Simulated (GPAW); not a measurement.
ZnSe (Stilleite), treated twice.

```xyz
2
Lattice="0.0000 2.8338 2.8338 2.8338 0.0000 2.8338 2.8338 2.8338 0.0000" Properties=species:S:1:pos:R:3 pbc="T T T"
Zn    0.0000    0.0000    0.0000
Se    1.4169    1.4169    1.4169
```

The cell and positions come from the Crystallography Open Database and are kept as given unless a step says otherwise.

The first (GPAW, G0W0 on LDA, PAW, 4×4×4 mesh, 144 bands, screening to 125 eV, Godby-Needs plasmon pole) moved the gap on the mesh from 1.04 eV to 2.33 eV.

**Question.** What gap does the second give (GPAW, G0W0 on LDA, PAW, 4×4×4 mesh, 144 bands, screening to 125 eV, multipole)?

2.29 eV, that is −0.04 eV from the first. These two treatments agree here; that need not hold for other pole counts or grids.

These stock PAW sets were not made for GW; the filled d or f shell of Se lies in the frozen core, which bears on start and correction.

In the G0W0 run levels were corrected at 1 k point alone, so a gap called «on the mesh» is the least over those, and an edge elsewhere would be missed.

Wall times in the study that this comes from, which may hold more runs than are used here (GPAW, LDA, ZnSe, 2 atoms, k-mesh 4×4×4, cutoff 600 eV), all on 4 MPI ranks of Arm Neoverse V1, shared host:

| run | bands | screening cutoff | frequencies | wall time |
| --- | --- | --- | --- | --- |
| states at fixed density | 154 | – | – | 12 s |
| G0W0 | 144 | 125 eV | plasmon pole | 30 s |
| G0W0 | 144 | 125 eV | – | 43 s |

Each time is that of one step. Some steps read the files of earlier runs, which need not all be listed here.

[Paths, hosts, dates, memory and timing lines, banners, echoed tables and standing remarks are left out of the program output.]

[Logs are printed without paths, hosts, clocks, repeated set-up lines and the standing remarks that a program may print on its own settings, such as how far it seeks lower states.]

[Runs of the session that timed out or met a known fault of the program may be left out.]

[Hosts, paths, dates, database ids (printed as entryN), source tags and the programs' standing remarks are cut or masked in the printed files.]
